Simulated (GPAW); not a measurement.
# Angle-resolved view of the (100) face of fcc Ag (6-atom slab), part 2 of 2

Wanted: the bands by layer, the work function or ionisation potential, and valence spectra of the (100) face of fcc Ag (6-atom slab). Spin–orbit coupling is left out of the bands unless a step names it.

What experiments report for this system:
- Work function, bare Ag(001) substrate: 4.36 eV (photoemission secondary electron cut-off; sputtered and annealed single crystal in UHV). “Tunable Energy Level Alignment in the Multilayers of Carboxylic Acids on Silver”, 2022, arxiv:2204.02141.
- Work function, clean Ag(100): 4.64 eV (photoelectric measurement; bulk silver surface, earlier work; Literature value quoted for comparison). Quoted in “Spatial inhomogeneity and temporal dynamics of a 2D electron gas in interaction with a 2D adatom gas”, 2016, arxiv:1610.05007.
- Work function, clean Ag(100) surface: 4.38 eV (secondary electron cutoff, synchrotron photoelectron spectroscopy; single crystal cleaned by Ar+ sputtering and annealing in UHV). “Robust Dipolar Layers between Organic Semiconductors and Silver for Energy-Level Alignment”, 2024, pmc:11009919.

GPAW 26.7.0; DFT, PBEsol, PAW datasets of GPAW, plane waves, scalar-relativistic.

So far, work function, upper face (eV): step 3 (relaxation) 4.35.

## (4) Bands by layer (continued)

States with weight above 0.08 nearest the zero at (½,0) of the zone, within the window kept, -7.7 to 1.7 eV (levels that the program groups as degenerate share a row):

| E (eV) | weight, total | weight, top | weight, middle |
| --- | --- | --- | --- |
| -5.25 | 2.00 | 0.64 | 0.72 |
| -4.46 | 2.00 | 0.65 | 0.70 |
| -3.55 | 2.00 | 0.82 | 0.36 |
| -3.54 | 2.00 | 0.53 | 0.94 |
| -3.20 | 2.00 | 0.92 | 0.16 |
| -2.98 | 2.00 | 0.59 | 0.82 |
| -2.87 | 2.00 | 0.61 | 0.78 |
| -2.76 | 2.00 | 1.00 | 0.01 |
| -2.70 | 2.00 | 0.01 | 1.99 |
| -2.46 | 2.00 | 1.00 | 0.00 |

States with weight above 0.08 nearest the zero at Γ of the zone, within the window kept, -7.7 to 1.7 eV (levels that the program groups as degenerate share a row):

| E (eV) | weight, total | weight, top | weight, middle |
| --- | --- | --- | --- |
| -3.36 | 1.00 | 0.27 | 0.46 |
| -3.13 | 1.00 | 0.20 | 0.59 |
| -3.00 | 2.00 | 0.91 | 0.19 |
| -2.96 | 1.00 | 0.37 | 0.27 |
| -2.93 | 1.00 | 0.48 | 0.04 |
| -2.88 | 1.00 | 0.38 | 0.23 |
| -2.73 | 2.00 | 0.59 | 0.81 |
| -1.25 | 1.00 | 0.35 | 0.30 |
| 0.58 | 1.00 | 0.45 | 0.11 |
| 1.57 | 1.00 | 0.37 | 0.24 |

States with weight above 0.08 nearest the zero at (0,½) of the zone, within the window kept, -7.7 to 1.7 eV (levels that the program groups as degenerate share a row):

| E (eV) | weight, total | weight, top | weight, middle |
| --- | --- | --- | --- |
| -4.34 | 2.00 | 0.71 | 0.58 |
| -4.09 | 2.00 | 0.64 | 0.71 |
| -3.62 | 2.00 | 0.81 | 0.39 |
| -3.48 | 2.00 | 0.53 | 0.93 |
| -3.08 | 2.00 | 0.91 | 0.17 |
| -3.04 | 2.00 | 0.62 | 0.76 |
| -2.89 | 2.00 | 0.62 | 0.76 |
| -0.56 | 2.00 | 0.24 | 1.52 |
| -0.50 | 2.00 | 0.79 | 0.42 |
| 0.07 | 2.00 | 0.94 | 0.12 |

States with weight above 0.08 nearest the zero at (½,½) of the zone, within the window kept, -7.7 to 1.7 eV (levels that the program groups as degenerate share a row):

| E (eV) | weight, total | weight, top | weight, middle |
| --- | --- | --- | --- |
| -4.34 | 2.00 | 0.71 | 0.58 |
| -4.09 | 2.00 | 0.64 | 0.71 |
| -3.62 | 2.00 | 0.81 | 0.39 |
| -3.48 | 2.00 | 0.53 | 0.93 |
| -3.08 | 2.00 | 0.91 | 0.17 |
| -3.04 | 2.00 | 0.62 | 0.76 |
| -2.89 | 2.00 | 0.62 | 0.76 |
| -0.56 | 2.00 | 0.24 | 1.52 |
| -0.50 | 2.00 | 0.79 | 0.42 |
| 0.07 | 2.00 | 0.94 | 0.12 |

The largest force component on a free atom is 0.036 eV/Å, a little over the usual target of 0.03 eV/Å. The work function differs by 0.05 eV from that of the relaxation's coarser mesh, a measure of the mesh error.

## (5) Core holes

System of this step: Ag. The cell holds 24 atoms: 24 Ag. Cell: a = 5.778 Å, b = 8.171 Å, c = 23.214 Å, α = 90.0°, β = 90.0°, γ = 135.0°. It derives from Ag. How the cell was made: stoichiometric; both faces alike. Regions: L1, 4 atoms (4 Ag); L2, 4 atoms (4 Ag); L3, 4 atoms (4 Ag); mid, 4 atoms (4 Ag); rest, 8 atoms (8 Ag). Vacuum lies along c.

Core levels are what XPS measures. Each chosen atom gets a core hole in a self-consistent pass of its own, in a cell repeated 2×2×1 to part the hole from its images.

The input, run.py:

```python
import json
import numpy as np
from ase import Atoms
from ase.parallel import paropen
from gpaw import GPAW, PW, FermiDirac, Mixer, MixerDif, setup_paths

setup_paths.insert(0, '.')
atoms = Atoms(['Ag', 'Ag', 'Ag', 'Ag', 'Ag', 'Ag', 'Ag', 'Ag', 'Ag', 'Ag', 'Ag', 'Ag', 'Ag', 'Ag', 'Ag', 'Ag', 'Ag', 'Ag', 'Ag', 'Ag', 'Ag', 'Ag', 'Ag', 'Ag'],
              cell=[[5.77777, 0.0, 0.0], [-5.77777, 5.77777, 0.0], [0.0, 0.0, 23.21375]],
              scaled_positions=[[0.5, 0.5, 0.713692], [0.5, 1.0, 0.713692], [1.0, 0.5, 0.713692], [1.0, 1.0, 0.713692], [0.5, 0.25, 0.629565], [0.5, 0.75, 0.629565], [1.0, 0.25, 0.629565], [1.0, 0.75, 0.629565], [0.5, 0.5, 0.543999], [0.5, 1.0, 0.543999], [1.0, 0.5, 0.543999], [1.0, 1.0, 0.543999], [0.5, 0.25, 0.456001], [0.5, 0.75, 0.456001], [1.0, 0.25, 0.456001], [1.0, 0.75, 0.456001], [0.5, 0.5, 0.37045], [0.5, 1.0, 0.37045], [1.0, 0.5, 0.37045], [1.0, 1.0, 0.37045], [0.5, 0.25, 0.286333], [0.5, 0.75, 0.286333], [1.0, 0.25, 0.286333], [1.0, 0.75, 0.286333]],
              pbc=(True, True, True))
params = dict(mode=PW(420),
              xc='PBEsol',
              kpts={'size': (10, 10, 1), 'gamma': True},
              occupations=FermiDirac(0.05),
              nbands=-8,
              maxiter=200,
              txt='gs.txt',
              mixer=Mixer(0.05, 8, 80))
atoms.calc = calc = GPAW(**params)
atoms.get_potential_energy()
ef = calc.get_fermi_level()
nk, ns = len(calc.get_ibz_k_points()), calc.get_number_of_spins()
out = dict(free=atoms.get_potential_energy(force_consistent=True), ef=ef, nel=calc.get_number_of_electrons(), cell=atoms.cell[:], frac=atoms.get_scaled_positions(wrap=False),
           eig=[[calc.get_eigenvalues(k, s) for k in range(nk)] for s in range(ns)], forces=atoms.get_forces(apply_constraint=False))
out['v'] = calc.get_electrostatic_potential().mean(axis=(0, 1))
out['site_potential'] = calc.get_atomic_electrostatic_potentials()
e0 = out['free'] + calc.get_reference_energy()
out['levels'] = {}
for i in [0, 4, 8, 12]:
    hole = atoms.copy()
    hole.calc = GPAW(**{**params, 'charge': -1, 'txt': f'hole{i}.txt', 'setups': {**params.get('setups', {}), i: 'hole' + params.get('setups', {}).get(atoms[i].symbol, '')}})
    out['levels'][i] = hole.get_potential_energy(force_consistent=True) + hole.calc.get_reference_energy() - e0
    with paropen('out.json', 'w') as f:
        json.dump(out, f, default=lambda a: a.tolist())
```

The run is started by

```sh
> gpaw-setup -f PBEsol Ag > setup.log
> gpaw-setup -f PBEsol --core-hole=3d,1.0 --name=hole Ag > setup.log
> OMP_NUM_THREADS=1 mpirun -n 8 gpaw python run.py > run.log
```

Elapsed: 46 min, on 8 MPI ranks of Arm Neoverse V1, shared host.

The run was cut off at its time limit.

## (6) Outcome

| Property | Result |
| --- | --- |
| work function | 4.40 eV |
| states held at the top | -2.46 eV at (½,0) (50 % on each face); -2.76 eV at (½,0) (50 % on each face); -2.93 eV at Γ (48 % on each face) |

In words: The Fermi level of the (100) face of fcc Ag (6-atom slab) lies 4.40 eV below the vacuum. 3 levels of weight over 0.3 between −3.0 and 1.7 eV at the labelled points keep to the outer layers (over 36 % in the top region, under 6 % in the middle), as surface states do (in so thin a slab a quantum-well level with a node in the middle can look the same); of these the nearest to the zero is at -2.46 eV ((½,0)). Against experiment, the work function is 4.40 eV here and 4.36 eV measured (“Tunable Energy Level Alignment in the Multilayers of Carboxylic Acids on Silver”, 2022, arxiv:2204.02141), alike to 0.05 eV. Papers on this face give 4.36 to 4.64 eV, so a single measurement carries that much doubt. Small or evenly spaced maxima in the DOS and spectra can be ripples of the k-mesh or the slab's few quantum-well levels. Spin–orbit coupling is left out, which matters for the heavy atoms here. The slab's own atoms span 9.9 Å, so bulk bands appear as a few quantum-well levels, and states of the two faces can mix.

[Logs are printed without paths, hosts, clocks, repeated set-up lines and the standing remarks that a program may print on its own settings, such as how far it seeks lower states.]

[Hosts, paths, dates, database ids (printed as entryN), source tags and the programs' standing remarks are cut or masked in the printed files.]

[Maps of the electrostatic potential energy from the unnamed code leave out the sawtooth potential of an applied field or a dipole correction, so their vacuum need not be flat; work functions include it.]
